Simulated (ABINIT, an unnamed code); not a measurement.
# LiNbO3 (R3c): one GW calculation in two programs, part 3 of 3

Aim: repeat a many-body step on LiNbO3 (R3c) in a second program.

ABINIT 10.8.3 and the unnamed code; PBE and many-body steps on it, plane waves. Known limits of the many-body steps: not at the basis limit; no spin-orbit coupling.

So far. Step 6 (ABINIT, norm-conserving, contour deformation): Against G0W0 in ABINIT (4×4×4 mesh, 233 bands, screening to 141.5 eV, Godby-Needs plasmon pole), the gap moves by −0.020 eV. Step 7 (unnamed code, norm-conserving, Godby-Needs plasmon pole): Against G0W0 in ABINIT (4×4×4 mesh, 233 bands, screening to 141.5 eV, Godby-Needs plasmon pole), the gap moves by +0.010 eV.

## 8. The unnamed code, PAW, contour deformation

This step: G0W0 on PBE, plane waves, PAW.

input.yaml

```yaml
crystal:
  lattice:
    - [2.5758, 1.4871388234, 4.623]
    - [-2.5758, 1.4871388234, 4.623]
    - [0.0, -2.9742776468, 4.623]
  atoms:
    - { symbol: Li, position: [0.2815, 0.2815, 0.2815] }
    - { symbol: Li, position: [0.7815, 0.7815, 0.7815] }
    - { symbol: Nb, position: [5.5e-05, 5.5e-05, 5.5e-05] }
    - { symbol: Nb, position: [0.500055, 0.500055, 0.500055] }
    - { symbol: O, position: [0.11231, 0.35836, 0.71959] }
    - { symbol: O, position: [0.71959, 0.11231, 0.35836] }
    - { symbol: O, position: [0.35836, 0.71959, 0.11231] }
    - { symbol: O, position: [0.21959, 0.85836, 0.61231] }
    - { symbol: O, position: [0.85836, 0.61231, 0.21959] }
    - { symbol: O, position: [0.61231, 0.21959, 0.85836] }
kpoints:
  mp_grid: { grid: [4, 4, 4] }
hamiltonian:
  xc: pbe
scf:
  occupations: { method: fixed }
gw:
  n_empty_bands: 199
  ecut_chi: 141.5
  qp_bands: [v2, c2]
  qp_kpoints: [[0.0, 0.0, 0.0], [0.5, 0.25, 0.0]]
  screening: { model: contour_deformation }
```

Command:

```console
$ dft run input.yaml --threads 16 --pin off --max-ram 29491MiB --backend cpu --events-out ev --progress --plain --runs-dir out
```

Numbers of over 12 decimals in the logs are rounded to 6 here.

Output:

```text
[...]
Crystal: 10 atoms, lattice volume = 106.252 Å³
Basis set: ecut = 420 eV, 2091 PW (Γ)
Bands: 44, of which v1, the nominal top of the filled ones, is band 34 counted from 1 (33 counted from 0)
Symmetry: 6 space group operations
[...]
k-points: 13 of 64 (time reversal used)
[...]
SCF iter   1: F=—  HF=-12929.440630 eV  |F-HF|=—  |Δ(HF+E_count)|=         —  Δρ=1.57e-3  dr2=8.67e-4  ethr=1.77e-3  ⟨swp⟩=4.9  Hψ=2020  notcnv=0  defer=102
[...]
SCF iter   6: F=-12929.442647 eV  HF=-12929.442647 eV  |F-HF|=1.05e-7  |Δ(HF+E_count)|=   8.81e-7  Δρ=9.22e-6  dr2=9.57e-8  ethr=1.47e-10  ⟨swp⟩=8.2  Hψ=2193  notcnv=0
SCF 1 converged in 6 iterations: F = -12929.442647 eV  dr2 = 9.57e-8
[...]
NSCF: frozen V_eff on 13 k-points
G₀W₀ screening: q 1/13
[... further progress lines ...]
[...]
SCF converged after 6 iterations
Free energy (F): -12929.442647 eV
[...]
Internal energy: -12929.442647 eV  (E = F + TS)
E sigma→0 (E₀):  -12929.442647 eV
Fermi energy:    7.252951 eV
[...]
--- Band table (eV; the first three rows and the last of 13) ---
  k-point 0: bands = [... 30 lower, 6.5644, 6.7835, 7.2530, 7.2530, 10.8729, 10.8729, 11.3421, 12.4543, ... 6 higher]
  k-point 1: bands = [... 30 lower, 6.7885, 6.8553, 7.0526, 7.1787, 10.9218, 11.0361, 11.4763, 12.1850, ... 6 higher]
  k-point 2: bands = [... 30 lower, 6.9644, 6.9644, 7.0396, 7.0396, 11.1788, 11.1788, 12.0021, 12.0021, ... 6 higher]
  k-point 12: bands = [... 30 lower, 6.9416, 6.9416, 6.9416, 6.9416, 11.9260, 11.9260, 12.1249, 12.1249, ... 6 higher]
--- G₀W₀: contour deformation, 6 samples at zero and on the imaginary axis and 0 off it, 64 q-points, 199 empty bands' worth ---
[...]
0    33      7.2530   -25.7832     4.7719   -20.6778  0.7321     6.9177     6.9195  root
     0    34      7.2530   -25.7832     4.7719   -20.6778  0.7321     6.9177     6.9195  root
     0    35     10.8729   -13.7771    -4.6881   -19.6731  0.7753    12.1011    12.0807  root
     0    36     10.8729   -13.7771    -4.6881   -19.6731  0.7753    12.1011    12.0807  root
     4    33      6.9517   -25.6954     4.7127   -20.6207  0.7331     6.5875     6.5898  root
     4    34      7.1438   -25.8099     4.8119   -20.6405  0.7316     6.7840     6.7862  root
     4    35     10.8705   -13.7116    -4.7377   -19.6560  0.7764    12.0975    12.0772  root
     4    36     11.3496   -14.0660    -4.7103   -19.9978  0.7674    12.5943    12.5711  root
```

Wall time 55 s (16 threads of Arm Neoverse V2, shared host); peak memory 2.7 GiB.

Numbers from this step:

| Property | Result |
| --- | --- |
| G0W0 gap on the points computed | 5.158 eV |
| starting gap on the mesh | 3.618 eV |
| Z at the valence top | 0.7321 |
| Z at the conduction bottom | 0.7764 |
| k of the valence top | 0, 0, 0 |
| k of the conduction bottom | 0, 0.25, -0.5 |
| gap by the linearised equation | 5.180 eV |

Against G0W0 in ABINIT (4×4×4 mesh, 233 bands, screening to 141.5 eV, contour deformation), the gap moves by +0.097 eV.

## 9. The unnamed code, norm-conserving, contour deformation

This step: G0W0 on PBE, plane waves, norm-conserving pseudopotentials.

input.yaml, as its differences from that of step 8:

```diff
@@ -20,2 +20,3 @@
   xc: pbe
+  pseudopotentials: { kind: nc, accuracy: standard }
 scf:
@@ -28 +29,4 @@
   screening: { model: contour_deformation }
+  pair_densities: pseudo
+basis:
+  ecutwfc: 1006.82
```

Output:

```text
[...]
Crystal: 10 atoms, lattice volume = 106.252 Å³
Basis set: ecut = 1006.82 eV, 7739 PW (Γ)
Bands: 44, of which v1, the nominal top of the filled ones, is band 34 counted from 1 (33 counted from 0)
Symmetry: 6 space group operations
[...]
k-points: 13 of 64 (time reversal used)
[...]
0    35     10.9044   -11.3824    -4.5859   -17.1144  0.7754    12.0687    12.0504  root
     0    36     10.9044   -11.3824    -4.5859   -17.1144  0.7754    12.0687    12.0504  root
     4    33      6.9836   -24.7669     4.7250   -19.6923  0.7332     6.6319     6.6340  root
     4    34      7.1756   -24.9195     4.8218   -19.7556  0.7317     6.8314     6.8334  root
     4    35     10.9020   -11.2848    -4.6323   -17.0561  0.7764    12.0589    12.0410  root
     4    36     11.3795   -11.6977    -4.6101   -17.4726  0.7675    12.5652    12.5443  root
[key lines of the parts left out:]
SCF converged after 9 iterations
Free energy (F): -6494.604017 eV
Fermi energy:    7.286179 eV
```

Run time: 82 s. Hardware: 16 threads; peak memory 5.5 GiB.

Numbers from this step:

- G0W0 gap on the points computed: 5.070 eV
- starting gap on the mesh: 3.616 eV
- k of the valence top: 0, 0, 0
- k of the conduction bottom: 0, 0.25, -0.5
- gap by the linearised equation: 5.090 eV

Against G0W0 in ABINIT (4×4×4 mesh, 233 bands, screening to 141.5 eV, contour deformation), the gap moves by +0.009 eV.

## 10. The runs together

Times are wall times on the hardware named with each run, good to a factor of about two. A run's time includes the screening step that it read.

```
                                              run   mesh  bands  screening cutoff (eV)  DFT gap (eV)  gap on the mesh (eV)  direct (eV)  ε∞ used     time
ABINIT, norm-conserving, Godby-Needs plasmon pole  4×4×4    233                  141.5         3.616                 5.081        5.093     5.02        -
     ABINIT, norm-conserving, contour deformation  4×4×4    233                  141.5         3.616                 5.061        5.068     5.07        -
unnamed code, norm-conserving, Godby-Needs plasmon pole  4×4×4    233                  141.5         3.616                 5.091            -     5.07     60 s
                unnamed, PAW, contour deformation  4×4×4    233                  141.5         3.618                 5.158            -     5.08     55 s
    unnamed, norm-conserving, contour deformation  4×4×4    233                  141.5         3.616                 5.070            -     5.07     82 s
```

## 11. Outcome

| Property | Result |
| --- | --- |
| ABINIT, norm-conserving, Godby-Needs plasmon pole | 5.081 eV |
| ABINIT, norm-conserving, contour deformation | 5.061 eV |
| unnamed code, norm-conserving, Godby-Needs plasmon pole | 5.091 eV |
| unnamed code, PAW, contour deformation | 5.158 eV |
| unnamed code, norm-conserving, contour deformation | 5.070 eV |
| known limits | not at the basis limit; no spin-orbit coupling |

In words: unnamed code, norm-conserving, Godby-Needs plasmon pole lies +0.010 eV from ABINIT, norm-conserving, Godby-Needs plasmon pole; the starts differ by +0.000 eV and the shifts by +0.010 eV. The unnamed code solves the quasiparticle equation for its root while ABINIT linearises it; linearised, the unnamed code gives 5.098 eV, +0.017 eV from ABINIT. The unnamed code, PAW, contour deformation lies +0.097 eV from ABINIT, norm-conserving, contour deformation; the starts differ by +0.002 eV and the shifts by +0.095 eV. The unnamed code solves the quasiparticle equation for its root while ABINIT linearises it; linearised, the unnamed code gives 5.180 eV, +0.119 eV from ABINIT. The unnamed code, norm-conserving, contour deformation lies +0.009 eV from ABINIT, norm-conserving, contour deformation; the starts differ by +0.000 eV and the shifts by +0.009 eV. The unnamed code solves the quasiparticle equation for its root while ABINIT linearises it; linearised, the unnamed code gives 5.090 eV, +0.029 eV from ABINIT. Rows with PAW differ in potentials and in the treatment of core-valence exchange; only pairs with norm-conserving files and the same frequency model test the programs themselves. The unnamed code builds its density on the GW mesh itself and its time holds the whole chain; ABINIT read a density from a denser mesh. Bands and cutoff are finite, so the gap is not at the basis limit. The miss can reach some tenths of an eV and take either sign; the mesh is an error of its own. In the G0W0 runs levels were corrected at 2 k points alone, so a gap called «on the mesh» is the least over those, and an edge elsewhere would be missed. The many-body steps are scalar-relativistic: spin-orbit coupling is not in them.

[Paths, hosts, dates, memory and timing lines, banners, echoed tables and standing remarks are left out of the program output.]

[Logs are printed without paths, hosts, clocks, repeated set-up lines and the standing remarks that a program may print on its own settings, such as how far it seeks lower states.]

[Runs of the session that timed out or met a known fault of the program may be left out.]

[Hosts, paths, dates, database ids (printed as entryN), source tags and the programs' standing remarks are cut or masked in the printed files.]

[G0W0 gaps are taken among the corrected bands and points alone; a level outside them can change the order at an edge.]

[Where the unnamed code stands beside ABINIT at settings called matched, ABINIT's density can come from a denser mesh and the files from another edition; pairs whose starting gaps differed by over 0.03 eV were left out, so agreement reads better than it is.]
